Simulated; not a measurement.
# SiO2 (P3_121): Li_Si, q = −1, part 2 of 2

How does the lattice of SiO2 (P3_121) respond to Li_Si at charge −1, and which states lie at the filling edge? The model is a cell of 72 host atoms with 1 Si taken out and 1 Li put in.

Plane-wave PAW DFT, r2SCAN; relaxation and single points of a defect supercell at fixed charge in a uniform background.

So far: Starting point; Relaxing the atoms, r2SCAN.

### Step 3. Levels and charges at this geometry

Level of this step: plane-wave PAW DFT, r2SCAN; single point of a charged defect supercell on the structure relaxed with r2SCAN; PAW set soft_1.

Defect states can disperse in a cell of this size, so the energy is taken again at a 2×2×2 shifted mesh, on the relaxed structure. This run also reports how far each state near the gap is spread, and the spin density at the nuclei.

The sampling is now a 2×2×2 shifted mesh.

The input, qm1_M2.point/input.yaml:

```yaml
crystal:
  checkpoint: "../qm1_M2.relax.run"
  host: checkpoint
total_charge: -1
basis:
  ecutwfc: 500
  xc_grid: 2
hamiltonian:
  xc: r2scan
  pseudopotentials: { kind: paw, paw: { folder: soft_1 } }
kpoints:
  mp_grid: { grid: [2, 2, 2], shift: [0.5, 0.5, 0.5] }
magnetization:
  spin_polarized: true
  initial_magnetization: 2
  spin_locking: { lock_magnetization: hard }
scf:
  occupations: { method: fermi_dirac, width: 0.01 }
  max_iter: 100
output:
  forces: true
  eigenvalues: true
  charged_corrections:
    epsilon: [2.49, 2.49, 2.52]
    static_epsilon: [4.64, 4.64, 4.86]
    defect_position: [0.265514, 0.265514, 0.5]
  eigenstates: { localisation: true }
  populations: true
  efg: {}
  band_densities: [{ bands: [v1, v1] }, { bands: [c1, c1] }]
  write_density: true
  write_potential: true
  volumetric_format: npy
  elf: true
checkpoint:
  read: "../qm1_M2.relax.run"
  write: "../qm1_M2.point.run"
  compress: false
  write_wavefunctions: false
  write_every: 100000
```

Command:

```
$ dft run input.yaml --threads 4 --pin off --max-ram 15073MiB --backend cpu --events-out ev --progress --plain --runs-dir out
```

Numbers of over 12 decimals in the logs are rounded to 6 here.

Output:

```text
[...]
crystal.checkpoint: the structure is that of <dir>, a `relax` run, at its step 9: its result, under r2scan at a charge of -1 e; 72 atoms read, 0 with a starting moment; crystal.structure_sha256 for this input is
[...]
Crystal: 72 atoms, lattice volume = 908.797 Å³
Basis set: ecut = 500 eV, 23025 PW (Γ), exchange–correlation on 144×144×160 points (8 copies of the dense FFT grid, shifted against one another)
Bands: 265, of which v1, the nominal top of the filled ones, is band 192 counted from 1 (191 counted from 0)
Symmetry: 1 space group operations
[...]
k-points: 4 of 8 (time reversal used)
[...]
Stability of the state it starts from, as read at its close in the collinear treatment: not read, because the mixer in use, unlike msr1, does not test its closes by its own steps (another_mixer); its run was given moments
Starting moments: Σ|m| = 2 μB on 72 of 72 sites; this step starts from the density that it was given
[...]
SCF iter  12: F=-42274.092092 eV  HF=-42274.092092 eV  |F-HF|=8.46e-9  |Δ(HF+E_count)|=   6.42e-9  Δρ=1.24e-6 (↑4.45e-7 ↓1.24e-6)  dr2=2.08e-8  dr2_τ=2.69e-10  dr2_m=2.32e-9  M=2.000 μB ∫|m|=2.222 μB  ethr=1.11e-11  ⟨swp⟩=9.0  Hψ=10860  notcnv=0
SCF 1 converged in 12 iterations: F = -42274.092092 eV  dr2 = 2.08e-8
[...]
this state was not tested for a lower state beside it, because the mixer in use, unlike msr1, does not test its closes by its own steps (another_mixer; see scf.mixing.algorithm and scf.lower_state_search)
SCF converged after 12 iterations
Magnetization: 2.0000 μB (193.0000 up, 191.0000 down)
Absolute magnetization: 2.2224 μB (∫|ρ↑−ρ↓|, with the PAW one-centre terms)
[...]
Per-site moments (μB) at R_I (Å): [(-1.220326623518137e-6, 0.665194), (-0.00120755, 0.654006), (-3.1115645363813763e-5, 0.664631), [... 69 left out ...]
Free energy (F): -42274.092092 eV
[...]
Internal energy: -42274.092092 eV  (E = F + TS)
E sigma→0 (E₀):  -42274.092092 eV
Fermi energy:    3.201396 (↑ 5.711143, ↓ 3.201396) eV
[...]
--- Forces (eV/Å), atoms counted from 1 ---
  atom   1  Si     0.00132303     0.00163963    -0.00120131
  atom   2  Si    -0.02065284    -0.00202033    -0.00467958
  [... 1 atom left out ...]
  atom   4  O      0.01318367    -0.00633458     0.01183949
  [... 4 atoms left out ...]
  atom   9  O     -0.00597118    -0.01074311    -0.01184497
  atom  10  Li     0.01151515     0.01699356    -0.00200875
  [... 1 atom left out ...]
  atom  12  Si     0.00749112    -0.01369561     0.00842477
  [... 1 atom left out ...]
  atom  14  O     -0.00401462    -0.01782594     0.00807109
  [... 1 atom left out ...]
  atom  16  O     -0.01592004     0.00934859     0.00047775
  [... 13 atoms left out ...]
  atom  30  Si    -0.00695964    -0.00420398    -0.01287614
  [... 1 atom left out ...]
  atom  32  O      0.00330885     0.00315723    -0.01078881
  [... 5 atoms left out ...]
  atom  38  Si    -0.00164603     0.00968569     0.01260047
  [... 34 atoms left out ...]
  max |Σ_I F_I| component: 1.90e-3 eV/Å
--- PAW observables at the nuclei: V_zz in 10²¹ V/m², potentials from the cell's mean, atoms counted from 1 ---
  [... 2 lines on atoms farther from the defect left out ...]
  atom   2  Si V_zz =    -3.126295   η = 0.3234   by run symmetry: allowed
            electrostatic potential = -1354.641741 V   contact ρ = 12846.093577 e/Å³   contact ρ_s (e/Å³): all electrons -0.185588, valence -0.180174
  [... 2 lines on atoms farther from the defect left out ...]
  atom   4  O  V_zz =   +10.841138   η = 0.7962   by run symmetry: allowed
[...]
atom   9  O  V_zz =   +12.565631   η = 0.7624   by run symmetry: allowed
[...]
atom  10  Li V_zz =    -0.038924   η = 0.1192   by run symmetry: allowed
[...]
atom  12  Si V_zz =    -3.358364   η = 0.2326   by run symmetry: allowed
[...]
atom  14  O  V_zz =   +12.528261   η = 0.7581   by run symmetry: allowed
[...]
atom  16  O  V_zz =   +10.126682   η = 0.8615   by run symmetry: allowed
[...]
atom  30  Si V_zz =    -2.710062   η = 0.6406   by run symmetry: allowed
[...]
atom  32  O  V_zz =    +8.870553   η = 0.1859   by run symmetry: allowed
[...]
atom  38  Si V_zz =    -2.698680   η = 0.5493   by run symmetry: allowed
[...]
F Makov-Payne    = n/a  (the rows are of the electrons' constant alone; dft place-levels tells what screens the charge)
[...]
--- Band table (eV; the first three rows and the last of 8) ---
[...]
[... further k-points left out ...]
--- Löwdin populations: 72 sites ---
  site symbol       q [e]    m [muB]
     0     Si      2.2035    -0.0002
     1     Si      2.2477    -0.0163
  [... 1 atom left out ...]
     3      O      6.7174     0.4670
  [... 4 atoms left out ...]
     8      O      6.6853     0.5163
     9     Li      2.2225    -0.0069
  [... 1 atom left out ...]
    11     Si      2.2522    -0.0154
  [... 1 atom left out ...]
    13      O      6.6857     0.5135
  [... 1 atom left out ...]
    15      O      6.7383     0.4274
  [... 13 atoms left out ...]
    29     Si      2.2420    -0.0130
  [... 1 atom left out ...]
    31      O      6.7949    -0.0003
  [... 5 atoms left out ...]
    37     Si      2.2414    -0.0147
  [... 34 atoms left out ...]
  spilling = 0.013415 (of n_electrons = 384.000000)
--- Band densities, each state counted as filled ---
  window                                       electrons  max residual (eV)  cut levels
  bands: [v1, v1]                    1.000000 + 1.000000             2.0e-4           0
  bands: [c1, c1]                    1.000000 + 1.000000             2.8e-4           0
```

The job ended after 6 min (4 threads of Arm Neoverse V1, shared host; peak memory 6.3 GiB; 24 min of CPU time).

In the SCF lines HF is the Harris–Foulkes energy and dr2 the Hartree energy of the density residual, in eV; the loop may stop once dr2 is under the threshold and the program's other checks hold. Hψ counts applications of the Hamiltonian.

Under r2SCAN at a 2×2×2 shifted mesh the largest force component on this structure is 0.02 eV/Å.

States next to the filling edge at the first k-point, on the run's own zero (eigenstates.tsv). The participation number counts the atoms that a state is spread over, of 72; bands count from 0.

```tsv
spin	band	energy (eV)	occupation	participation	largest share on	share
down	185	2.244	1.00	3.4	O9	0.52
down	186	2.342	1.00	4.1	O14	0.46
down	187	2.461	1.00	5.8	O4	0.28
down	188	2.789	1.00	5.7	O4	0.30
down	189	2.833	1.00	4.1	O4	0.42
down	190	2.968	1.00	3.9	O16	0.42
down	191	3.428	0.00	3.7	O9	0.39
down	192	3.557	0.00	3.5	O14	0.41
down	193	9.284	0.00	62.5	O61	0.03
down	194	9.990	0.00	54.7	O23	0.03
down	195	10.024	0.00	47.6	O5	0.05
up	187	1.805	1.00	17.0	O4	0.14
up	188	1.834	1.00	16.1	O16	0.17
up	189	2.016	1.00	3.6	O9	0.50
up	190	2.096	1.00	3.7	O14	0.49
up	191	2.254	1.00	5.4	O4	0.35
up	192	2.571	1.00	3.5	O16	0.44
up	193	9.268	0.00	62.8	O59	0.03
up	194	9.975	0.00	54.5	O23	0.03
up	195	10.008	0.00	47.7	O5	0.05
up	196	10.212	0.00	57.0	O67	0.04
up	197	10.714	0.00	56.3	O27	0.03
```

Under r2SCAN at the first k-point of a 2×2×2 shifted mesh, the highest filled state is spin down, spread over 4 of 72 atoms, and the lowest empty one, 0.46 eV above it, is spin down, spread over 4 of 72 atoms.

Löwdin populations of the atoms near the centre, and their excess over far atoms of the same element, which can also hold differences between inequivalent host sites (the log counts sites from 0):

```tsv
atom	distance from the centre (Å)	electrons	excess
Li10	0.14	2.222	-
O4	1.69	6.717	-0.078
O16	1.77	6.738	-0.058
O14	1.85	6.686	-0.110
O9	1.90	6.685	-0.111
Si2	3.06	2.248	0.042
Si12	3.08	2.252	0.047
Si30	3.10	2.242	0.037
```

The largest moments in the atoms' spheres: O14 0.37, O9 0.37, O4 0.33, O16 0.30, O42 0.03, O35 0.03 μB.

Isotropic hyperfine couplings from the contact spin densities (Fermi contact term with core polarisation, no dipolar part), the largest:

```tsv
atom	isotope	distance from the centre (Å)	contact spin density (e/Å³)	A (MHz)
O14	17O	1.85	0.525	-23.6
O9	17O	1.90	0.469	-21.1
O4	17O	1.69	0.385	-17.3
O16	17O	1.77	0.334	-15.0
Si38	29Si	3.14	-0.205	13.5
Si30	29Si	3.10	-0.196	12.9
Si2	29Si	3.06	-0.186	12.2
Si12	29Si	3.08	-0.176	11.6
O33	17O	4.23	0.0838	-3.8
Li10	7Li	0.14	-0.0267	-3.4
```

Spin density in the ac plane at fractional y = 0.266, through the centre, with atoms of Si and O and Li within 0.45 Å of it.

Ten even steps from '_' (-0.08 × 1e-1 e/Å³) to '@' (6.94 × 1e-1 e/Å³), each cell a mean:
```
________________________________________________________
________________________________________________________
________________________________________________________
________________________________________________________
________________________________________________________
________________________________________________________
________________________________________________________
________________________________________________________
________________________________________________________
________________________________________________________
________________________________________________________
________________________::::____________________________
______________________..@@@@..__________________________
______..::::____________::::____________________________
______::##**..__________________________________________
________....____________________________________________
________________________________________________________
________________________________________________________
________________________________________________________
________________________________________________________
________________________________________________________
________________________________________________________
________________________________________________________
________________________________________________________
```
Columns run along a (9.8 Å), rows up along c (10.8 Å). Atoms in or near the plane, at fractional coordinates: Si at (0.27, 0.00), Si at (0.01, 0.33), O at (0.15, 0.38), O at (0.47, 0.45), Li at (0.28, 0.50), Si at (0.00, 0.83), O at (0.43, 0.94), Si at (0.77, 0.00), Si at (0.51, 0.34), O at (0.94, 0.44), Si at (0.77, 0.50), Si at (0.50, 0.83), O at (0.93, 0.94).

Valence density in the ac plane at fractional y = 0.266, through the centre, with atoms of Si and O and Li within 0.45 Å of it. It is the smooth field of the valence electrons, not physical close to the nuclei.

Values in e/Å³, 13 rows by 16 columns, each cell a mean:
```
0.3 0.3 1.0 0.9 0.3 1.0 4.2 2.8 0.3 0.3 0.8 0.8 0.3 1.0 4.1 2.8
0.3 0.7 2.1 1.3 0.2 0.3 1.3 1.2 0.3 0.6 1.7 1.2 0.2 0.3 1.4 1.3
0.4 0.3 0.3 0.2 0.0 0.0 0.1 0.3 0.5 0.4 0.3 0.2 0.0 0.0 0.1 0.3
0.6 0.3 0.1 0.0 0.1 0.0 0.1 0.3 0.8 0.4 0.1 0.0 0.0 0.0 0.1 0.3
0.1 0.1 0.0 0.1 0.2 0.1 0.0 0.1 0.2 0.1 0.0 0.1 0.1 0.1 0.0 0.1
0.0 0.0 0.0 0.1 0.7 0.2 0.1 0.1 0.1 0.0 0.1 0.2 0.3 0.2 0.1 0.1
0.2 0.1 0.1 0.5 4.2 0.9 1.2 2.4 0.6 0.1 0.2 0.3 0.2 0.6 1.9 1.4
0.5 0.5 1.5 1.2 0.2 0.2 1.2 2.8 0.9 0.4 0.9 1.1 0.4 0.7 3.1 2.7
0.2 0.6 1.8 1.3 0.2 0.0 0.1 0.3 0.3 0.4 0.7 0.6 0.2 0.1 0.3 0.4
0.6 0.3 0.2 0.1 0.0 0.0 0.1 0.3 0.7 0.5 0.1 0.1 0.0 0.0 0.1 0.3
0.4 0.2 0.0 0.0 0.1 0.0 0.0 0.2 0.4 0.3 0.1 0.0 0.1 0.0 0.0 0.2
0.0 0.0 0.1 0.2 0.3 0.2 0.0 0.0 0.0 0.0 0.1 0.2 0.3 0.1 0.0 0.0
0.1 0.0 0.1 0.2 0.2 0.3 0.5 0.3 0.1 0.0 0.1 0.2 0.2 0.3 0.5 0.3
```
Columns run along a (9.8 Å), rows up along c (10.8 Å). Atoms in or near the plane, at fractional coordinates: Si at (0.27, 0.00), Si at (0.01, 0.33), O at (0.15, 0.38), O at (0.47, 0.45), Li at (0.28, 0.50), Si at (0.00, 0.83), O at (0.43, 0.94), Si at (0.77, 0.00), Si at (0.51, 0.34), O at (0.94, 0.44), Si at (0.77, 0.50), Si at (0.50, 0.83), O at (0.93, 0.94).

Electrostatic potential energy in the ac plane at fractional y = 0.266, through the centre, with atoms of Si and O and Li within 0.45 Å of it. With pseudopotentials it is smooth inside the atoms' cores, unlike the true potential.

Ten even steps from '0' (-32 eV) to '9' (11 eV), each cell a mean:
```
9998740211201599988402112015
7787434336200377874443352003
1254126888743212552268887422
2115679999984010166799999740
1026899999985100378999999850
3368999999987644689999999875
7789999999999877899999999998
9999999999999999999999999999
9999999999999999999999999999
9999999999999999999887788999
9999997557999999998631147899
9999985115886699998403305789
9999986336840069998502213115
7788668889940047887642353002
1255116999986311365468887432
2115337999986111057789999840
1026899999986200268999999850
3368999999998755689999999875
7889999999999887899999999998
9999999999999999999999999999
9999999999999999999999999999
9999987668899999999876778999
9999862114789999998621147899
9999730430678999997304305789
```
Columns run along a (9.8 Å; values clipped at the 3rd and 97th percentile), rows up along c (10.8 Å). Atoms in or near the plane, at fractional coordinates: Si at (0.27, 0.00), Si at (0.01, 0.33), O at (0.15, 0.38), O at (0.47, 0.45), Li at (0.28, 0.50), Si at (0.00, 0.83), O at (0.43, 0.94), Si at (0.77, 0.00), Si at (0.51, 0.34), O at (0.94, 0.44), Si at (0.77, 0.50), Si at (0.50, 0.83), O at (0.93, 0.94).

From the caveats of place-levels on the r2SCAN run of this state at a 2×2×2 shifted mesh, each cut to its opening words:

- charge −1 (2 μB): its displacements don't fall off away from the defect: farther atoms stand 0.052 Å off the host's places
- charge −1 (2 μB): flagged: stability check not made

### Step 4. Outcome

| Item | Value |
| --- | --- |
| charge | −1 |
| total moment | 2.00 μB, locked in the input |
| energy gained in the first finished relaxation of this state as set up | 3.80 eV, from the randomly displaced start |
| largest displacement from the ideal sites | 0.37 Å |
| neighbours of Li10 | O 1.79, O 1.79, O 1.80, O 1.80, Si 3.08, Si 3.09, Si 3.10 Å |
| correction by place-levels, image charge and alignment (r2SCAN) | 0.59 eV |
| move of Li10 off its site | 0.13 Å |
| highest filled state at the first k-point | spin down, spread over 4 of 72 atoms |
| lowest empty state at the first k-point | 0.46 eV above it, spin down, spread over 4 of 72 atoms |
| largest moment in an atom's sphere | 0.37 μB on O14; 1 other comes within a tenth of that |
| largest contact hyperfine coupling | -24 MHz (17O, O14) |

**Reading.** At charge −1 the cell relaxes by 3.80 eV from its start (a figure that depends in part on that start) in its first finished relaxation; after the last one (r2SCAN) atoms stand up to 0.37 Å from the ideal sites; at the first k-point the highest filled state is spread over 4 of 72 atoms and the lowest empty one lies 0.46 eV above it. place-levels (r2SCAN) holds charge −1 at 2 μB (lowest) and 0 μB (0.66 eV over the lowest), and puts (0/−1) at 1.81 eV and (−1/−2) at 2.71 eV above the valence top, with a gap of 6.60 eV. The energy fell by 3.796 eV from the randomly displaced start; against the sites as typed, O9 ends farthest off, by 0.37 Å, once the mean shift is taken out. Against a neutral run at the same places, place-levels reads the difference in charge as narrow (1.61 Å where it is widest against the cell, wide from 1.88 Å); the carrier so read can be that of either run. Keep in mind: r2SCAN makes the gap too small and tends to spread out bound carriers.

[Logs are printed without paths, hosts, clocks, repeated set-up lines and the standing remarks that a program may print on its own settings, such as how far it seeks lower states.]

[Hosts, paths, dates, database ids (printed as entryN), source tags and the programs' standing remarks are cut or masked in the printed files.]

[A defect's name tells the site on which it was built; relaxed atoms can leave that site.]

[For some hosts the program warned that the k-mesh of the response run may be too coarse for force constants and the static dielectric constant; such warnings are not shown here.]
